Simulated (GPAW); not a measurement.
# In K-edge XANES of In (Im-3m), part 2 of 2

What does one-electron theory with a core hole give for the In K edge of In (Im-3m)?

GPAW 26.7.0; X-ray absorption from dipole matrix elements to empty bands, plane-wave PAW LDA.

So far. Step 2 (The field without a hole): The mesh shows no gap, so the system is treated as a metal and the core electron is put at the Fermi level (neutral cell). Step 3 (Spectrum without a core hole, In atom 1): Main maxima below 29 eV (height): 6.0 eV (1.25) and 27.4 eV (1.05). A K edge sees empty p states on the absorber.

This is not the structure that In takes at ambient pressure and room temperature (space group No. 139); it is a model or a phase of other conditions.

## (5) Spectrum with XCH, In atom 1

The holes are 6.5 Å apart. In GPAW the data set carries the hole's charge, so charge=0 means a charged cell and charge=-1 a neutral one. The excited electron is kept in the cell, where it fills the lowest empty states and screens the hole. After the field has converged, empty bands are computed with the density fixed and the dipole matrix elements are summed.

The input, xas.py:

```python
import numpy as np
from ase import Atoms
from ase.parallel import parprint, paropen
from gpaw import GPAW, PW, FermiDirac, Mixer, MixerDif, setup_paths
from gpaw.test import gen
setup_paths.insert(0, '.')
gen('In', name='fch1s', xcname='LDA', corehole=(1, 0, 1), write_xml=True)
from gpaw.mpi import world
world.barrier()

atoms = Atoms('In8',
    cell=[[-3.76505048, 3.76505048, 3.76505048],
     [3.76505048, -3.76505048, 3.76505048],
     [3.76505048, 3.76505048, -3.76505048]],
    scaled_positions=[[0, 0, 0],
     [0, 0, 0.5],
     [0, 0.5, 0],
     [0.5, 0, 0],
     [0, 0.5, 0.5],
     [0.5, 0, 0.5],
     [0.5, 0.5, 0],
     [0.5, 0.5, 0.5]],
    pbc=True)
atoms.calc = calc = GPAW(legacy_gpaw=True, mode=PW(430, force_complex_dtype=True), xc='LDA', setups={0: 'fch1s'},
    kpts={'size': (5, 5, 5), 'gamma': True}, occupations=FermiDirac(0.1),
    charge=-1, mixer=Mixer(0.1, 5, 50), maxiter=150,
    convergence={'density': 0.0001, 'eigenstates': 1e-6}, txt='scf.txt')
energy = atoms.get_potential_energy() + calc.get_reference_energy()
ef = calc.get_fermi_level()
out = dict(energy=energy, fermi=ef, forces=atoms.get_forces().tolist())
parprint(f'all-electron energy {energy:.4f} eV, Fermi level {ef:.4f} eV')
ev = np.array([[calc.get_eigenvalues(k, s) for k in range(len(calc.get_ibz_k_points()))] for s in range(calc.get_number_of_spins())])
out['homo'], out['lumo'], out['counts'] = ev[ev < ef].max(), ev[ev > ef].min(), sorted(set((ev < ef).sum((0, 2)).tolist()))
out['filled'] = (ev[:, 0] < ef).sum(1).tolist()

from ase.units import Ha
from gpaw.xas import dipole_matrix_elements
nb = int(calc.get_number_of_electrons() / 2) + 130
top, nb = nb, nb + 8 + nb // 12
nscf = calc.fixed_density(kpts={'size': (5, 5, 5), 'gamma': True}, nbands=nb,
    convergence={'bands': top, 'eigenstates': 5e-3}, maxiter=60, txt='nscf.txt')
cell = atoms.cell.array
ops = [cell.T @ U.T @ np.linalg.inv(cell.T) for U in nscf.wfs.kd.symmetry.op_scc]
E = np.arange(-6, 34, 0.1)
fwhm = np.interp(E, [4, 25], [7.91, 7.91])
Y, X, zero, highest = 0, 0, 1e9, 1e9
for spin in range(nscf.get_number_of_spins()):
    wfs = nscf.wfs
    mine = wfs.bd.get_slice()  # this rank's bands
    A = dipole_matrix_elements(wfs.setups[0])
    eps = np.zeros((wfs.kd.nibzkpts, nb))
    d = np.zeros((3, A.shape[1], wfs.kd.nibzkpts, nb), complex)
    for kpt in wfs.kpt_u:
        if kpt.s == spin and 0 in kpt.P_ani:
            eps[kpt.k, mine] = kpt.eps_n * Ha
            d[:, :, kpt.k, mine] = (kpt.weight * wfs.nspins / 2) ** 0.5 * np.inner(A, kpt.P_ani[0])
    world.sum(eps)
    world.sum(d)
    T = np.einsum('amkn,bmkn->abkn', d, d.conj()).real
    T = sum(np.einsum('ai,ijkn,bj->abkn', R, T, R) for R in ops) / len(ops)
    empty = eps > ef
    zero, highest = min(zero, eps[empty].min()), min(highest, eps[:, top - 1].min())
    lines = [(eps, T, empty)] if spin == 0 else lines + [(eps, T, empty)]
for eps, T, empty in lines:
    f = np.einsum('aakn->akn', T).reshape(3, -1)
    x = eps.ravel() - zero
    w = np.interp(x, E, fwhm) / 2.35482
    g = np.exp(-0.5 * ((E[:, None] - x) / w) ** 2) / (w * (2 * np.pi) ** 0.5)
    Y = Y + (f * empty.ravel()) @ g.T
    X = X + (f * ~empty.ravel()) @ g.T
out.update(E=E.round(2).tolist(), xas=Y.tolist(), xes=X.tolist(), zero=zero, valid=highest - zero, nk=len(eps), nb=nb)
for i in range(0, len(E), 10):
    parprint(f'{E[i]:7.2f}', *(f'{v:10.3e}' for v in Y[:, i]))
import json
with paropen('out.json', 'w') as f:
    json.dump(out, f)
```

On the command line:

```bash
OMP_NUM_THREADS=1 mpirun -n 4 gpaw python xas.py
```

Numbers of over 12 decimals in the logs are rounded to 6 here.

The program printed:

```text
Input parameters:
  charge: -1
  convergence: {density: 0.0001,
                eigenstates: 1e-06}
  kpts: {gamma: True,
         size: (5, 5, 5)}
  maxiter: 150
  mixer: {backend: pulay,
          beta: 0.1,
          method: separate,
          nmaxold: 5,
          weight: 50}
  mode: {ecut: 430.0,
         force_complex_dtype: True,
         name: pw}
  occupations: {fixmagmom: False,
                name: fermi-dirac,
                width: 0.1}
  setups: {0: fch1s}

Initialize ...

[... PAW data sets ...]

Reference energy: -1250672.936909  # eV

Spin-paired calculation

[... convergence settings ...]
Symmetries present (total): 48
  [... symmetry matrices ...]

125 k-points: 5 x 5 x 5 Monkhorst-Pack grid
10 k-points in the irreducible part of the Brillouin zone
       k-points in crystal coordinates                weights
   0:     0.00000000    0.00000000    0.00000000          1/125
   1:     0.20000000    0.00000000    0.00000000         12/125
   2:     0.20000000    0.20000000   -0.20000000          6/125
   3:     0.40000000    0.00000000   -0.20000000         24/125
   4:     0.40000000    0.00000000    0.00000000         12/125
   5:     0.40000000    0.20000000   -0.20000000         24/125
   6:     0.40000000    0.20000000    0.20000000          8/125
   7:     0.40000000    0.40000000   -0.40000000          6/125
   8:     0.40000000    0.40000000    0.20000000         24/125
   9:     0.40000000    0.40000000    0.40000000          8/125

Wave functions: Plane wave expansion
  Cutoff energy: 430.000 eV
  Number of coefficients (min, max): 4302, 4347
  Pulay-stress correction: 0.000000 eV/Ang^3 (de/decut=0.000000)
  Using FFTW library
  Wavefunction extrapolation:
    Improved wavefunction reuse through dual PAW basis

Occupation numbers: Fermi-Dirac:
  width: 0.1000  # eV

Eigensolver
   Davidson(niter=2)

Densities:
  Coarse grid: 32*32*32 grid
  Fine grid: 64*64*64 grid
  Total Charge: 0.000000

Density mixing:
  Method: separate
  Backend: pulay
  Linear mixing parameter: 0.1
  old densities: 5
  Width of damping distribution: 1.1
  Damping of long wavelength oscillations: 50

[... Hamiltonian set-up ...]
Number of atoms: 8
Number of atomic orbitals: 72
Number of bands in calculation: 67
Number of valence electrons: 105
Bands to converge: occupied

... initialized

Initializing position-dependent things.

Density initialized from atomic densities
Creating initial wave functions:
  67 bands from LCAO basis set

             In
          In       In
               In

                 In
             In       In
                   In

Atomic positions and initial magnetic moments

Positions:
   0 In     0.000000    0.000000    0.000000    ( 0.0000,  0.0000,  0.0000)
   1 In     1.882525    1.882525   -1.882525    ( 0.0000,  0.0000,  0.0000)
   2 In     1.882525   -1.882525    1.882525    ( 0.0000,  0.0000,  0.0000)
   3 In    -1.882525    1.882525    1.882525    ( 0.0000,  0.0000,  0.0000)
   4 In     3.765050    0.000000    0.000000    ( 0.0000,  0.0000,  0.0000)
   5 In     0.000000    3.765050    0.000000    ( 0.0000,  0.0000,  0.0000)
   6 In     0.000000    0.000000    3.765050    ( 0.0000,  0.0000,  0.0000)
   7 In     1.882525    1.882525    1.882525    ( 0.0000,  0.0000,  0.0000)

Unit cell:
           periodic     x           y           z      points  spacing
  1. axis:    yes   -3.765050    3.765050    3.765050    32     0.1664
  2. axis:    yes    3.765050   -3.765050    3.765050    32     0.1664
  3. axis:    yes    3.765050    3.765050   -3.765050    32     0.1664

  Lengths:   6.521259   6.521259   6.521259
  Angles:  109.471221 109.471221 109.471221

Effective grid spacing dv^(1/3) = 0.1868

iter:   1   -37.504348
iter:   2   -36.396029   -2.12  -1.38
iter:   3   -35.349498   -1.95  -1.47
iter:   4   -35.282468   -3.33  -1.71
iter:   5   -35.211648   -2.36  -1.79
iter:   6   -35.185248   -4.08  -2.61
iter:   7   -35.178913c  -3.78  -2.89
iter:   8   -35.178665c  -5.33  -3.23
iter:   9   -35.178089c  -6.14c -3.26
iter:  10   -35.178110c  -7.51c -3.30
iter:  11   -35.178517c  -4.34  -3.29
iter:  12   -35.178086c  -4.85  -3.05
iter:  13   -35.178082c  -6.58c -3.64
iter:  14   -35.178083c  -7.32c -3.79
iter:  15   -35.178081c  -7.83c -4.05c

Converged after 15 iterations.

Dipole moment: (0.000000, -0.000000, -0.000000) |e|*Ang

Energy contributions relative to reference atoms: (reference = -1250672.936909)

Kinetic:        +85.630105
Potential:      -82.493658
External:        +0.000000
XC:             -40.446172
Entropy (-ST):   -0.083917
Local:           +2.173603
SIC:             +0.000000
--------------------------
Free energy:    -35.220039
Extrapolated:   -35.178081

Showing only first 2 kpts
 Kpt  Band  Eigenvalues  Occupancy
  0    50      3.41897    2.00000
  0    51      3.41897    2.00000
  0    52      3.41897    2.00000
  0    53      6.92974    0.02521

  1    50      4.33566    2.00000
  1    51      4.44500    2.00000
  1    52      5.40141    1.99996
[...]
Fermi level: 6.49365

No gap
No difference between direct/indirect transitions

Forces in eV/Ang:
  0 In   -0.00000    0.00000    0.00000
  1 In   -0.00000   -0.00000   -0.00000
  2 In    0.00000   -0.00000    0.00000
  3 In    0.00000    0.00000    0.00000
  4 In   -0.00000   -0.00000   -0.00000
  5 In   -0.00000   -0.00000   -0.00000
  6 In   -0.00000   -0.00000   -0.00000
  7 In    0.00000   -0.00000    0.00000
Scalar-relativistic atomic LDA calculation for In (Indium, Z=49)
Core hole in 1s state (1s occupation: 1.0)
750 radial gridpoints.
|------------------------------------------------|
|------------------------------------------------|
[... the atom generator's iteration count ...]

Energy contributions:
-------------------------
Kinetic:    +5011.498431
XC:          -139.186330
Potential:  -9717.082001
-------------------------
Total:      -4844.769900

state      eigenvalue         ekin         rmax
-----------------------------------------------
1s^1.0 : -1041.429737  1307.814509        0.019
2s^2.0 :  -158.894443   276.621694        0.107
2p^6.0 :  -144.457712   265.266805        0.085
3s^2.0 :   -30.906173    78.936934        0.310
3p^6.0 :   -25.920716    73.967952        0.302
3d^10.0:   -17.751812    67.653522        0.251
4s^2.0 :    -5.129466    21.303129        0.750
4p^6.0 :    -3.583045    18.210022        0.788
4d^10.0:    -1.255654    12.089910        0.885
5s^2.0 :    -0.660150     2.990870        1.992
5p^1.0 :    -0.387573     1.875673        2.413
-----------------------------------------------
(units: Bohr and Hartree)

Generating PAW setup
Kinetic energy of the core from tauc = 5003.343445099523
Cutoffs:
rc(s)=2.240
rc(p)=2.350
rc(d)=2.170
rc(vbar)=2.230
rc(comp)=2.150
rc(nct)=2.350

Kinetic energy of the core states: 4882.741918
Charge: 1.0
Core electrons: 35.0
Valence electrons: 13.0
Pseudo-core charge: 0.399899
Shape function alpha=2.163
Pseudo-electron charge 6.108974
state    eigenvalue         norm
--------------------------------
5s(2) :    -0.660150     1.151852
*s    :     0.339850
5p(1) :    -0.387573     1.028477
*p    :     0.612427
4d(10):    -1.255654     0.237689
*d    :    -0.255654
--------------------------------

Diagonalizing with gridspacing h=0.050

state   all-electron     PAW
-------------------------------
5s:      -0.660150    -0.661222
5p:      -0.387573    -0.389203
4d:      -1.255654    -1.256519
*f:                   -0.025681
-------------------------------
all-electron energy -1250708.1150 eV, Fermi level 6.4936 eV
[...]
31.00  1.540e-08  1.540e-08  1.540e-08
  32.00  1.440e-08  1.440e-08  1.440e-08
  33.00  1.354e-08  1.354e-08  1.354e-08
```

Wall time 46 s (4 MPI ranks of Intel Xeon Platinum 8488C (Sapphire Rapids), shared host); peak memory 0.3 GiB; 3.1 min of CPU time.

The In K spectrum, In atom 1, excited-electron core hole (neutral cell) (energy from the lowest empty level; intensity scaled to a mean of 1 over the first 20 eV):

```
E (eV)  intensity
  -2.0       0.43
  -1.5       0.51
  -1.0       0.60
  -0.5       0.69
   0.0       0.78
   0.5       0.87
   1.0       0.95
   1.5       1.03
   2.0       1.10
   2.5       1.16
   3.0       1.21
   3.5       1.25
   4.0       1.27
   4.5       1.28
   5.0       1.27
   5.5       1.26
   6.0       1.23
   6.5       1.20
   7.0       1.16
   7.5       1.11
   8.0       1.07
   8.5       1.02
   9.0       0.98
   9.5       0.95
  10.0       0.91
  10.5       0.89
  11.0       0.87
  11.5       0.86
  12.0       0.85
  12.5       0.85
  13.0       0.86
  13.5       0.86
  14.0       0.87
  14.5       0.88
  15.0       0.88
  15.5       0.89
  16.0       0.90
  16.5       0.90
  17.0       0.90
  17.5       0.91
  18.0       0.91
  18.5       0.91
  19.0       0.91
  19.5       0.91
  20.0       0.91
  20.5       0.91
  21.0       0.92
  21.5       0.92
  22.0       0.93
  22.5       0.94
  23.0       0.95
  23.5       0.96
  24.0       0.97
  24.5       0.98
  25.0       0.99
  25.5       1.00
  26.0       1.00
  26.5       1.00
  27.0       1.00
  27.5       0.99
  28.0       0.98
  28.5       0.96
  29.0       0.94
  29.5       0.92
  30.0       0.89
  30.5       0.86
  31.0       0.84
  31.5       0.81
```

Main maxima below 28 eV (height): 4.6 eV (1.28) and 26.4 eV (1.00). 

## (6) With and without the hole

Both curves are counted from their own zero, so only the shift of weight within the empty states shows.

```
E (eV)  no hole   XCH
  -2.0     0.30  0.43
  -1.0     0.44  0.60
   0.0     0.59  0.78
   1.0     0.75  0.95
   2.0     0.91  1.10
   3.0     1.05  1.21
   4.0     1.16  1.27
   5.0     1.23  1.27
   6.0     1.25  1.23
   7.0     1.23  1.16
   8.0     1.17  1.07
   9.0     1.10  0.98
  10.0     1.02  0.91
  11.0     0.96  0.87
  12.0     0.92  0.85
  13.0     0.90  0.86
  14.0     0.90  0.87
  15.0     0.91  0.88
  16.0     0.92  0.90
  17.0     0.93  0.90
  18.0     0.93  0.91
  19.0     0.93  0.91
  20.0     0.93  0.91
  21.0     0.93  0.92
  22.0     0.94  0.93
  23.0     0.96  0.95
  24.0     0.98  0.97
  25.0     1.01  0.99
  26.0     1.03  1.00
  27.0     1.05  1.00
  28.0     1.04  0.98
  29.0     1.02  0.94
  30.0     0.97  0.89
  31.0     0.91  0.84
```

With each curve scaled to its own mean, the area from −2 to 6 eV with the hole is 8.0 against 6.9, and the centre of weight from −1 to 20 eV moves by -0.4 eV: the hole pulls the absorber's empty states down.

## (7) Summary of results

```json
{
 "absorber and edge": "In K, atom 1 of the ground-state input (counted from 1)",
 "surroundings": "8 In at 3.26 Å and 6 In at 3.77 Å (cube and octahedron, as in bcc, site symmetry m-3m)",
 "highest intensity below 24 eV": "4.6 eV above the zero, height 1.28"
}
```

What this shows: The In K edge of atom 1, with 8 In at 3.26 Å and 6 In at 3.77 Å (cube and octahedron, as in bcc, site symmetry m-3m), has its highest intensity of the first 24 eV at 4.6 eV above the zero, 1.3 times the mean level of the first 20 eV (Gaussian full width 7.91 eV). With each curve scaled to its own mean, the area from −2 to 6 eV with the hole is 8.0 against 6.9, and the centre of weight from −1 to 20 eV moves by -0.4 eV: the hole pulls the absorber's empty states down. The script folds with a Gaussian, whereas the core hole's own line is a Lorentzian, so the onset is too steep and the first peak too high. The structure is a computed Materials Project entry and may be a hypothetical form.

[Banner, clock and machine lines of the logs are left out without a mark of their own.]

[Logs are printed without paths, hosts, clocks, repeated set-up lines and the standing remarks that a program may print on its own settings, such as how far it seeks lower states.]

[Hosts, paths, dates, database ids (printed as entryN), source tags and the programs' standing remarks are cut or masked in the printed files.]

[Lists of maxima count a maximum above −3 eV only where it reaches 4 % of the highest in the window and stands out from its surroundings by 2 % of it (1.5 % where it reaches 55 %); shoulders and weaker maxima are passed over, and of the rest the first, up to two pre-edge ones and the few strongest are named.]
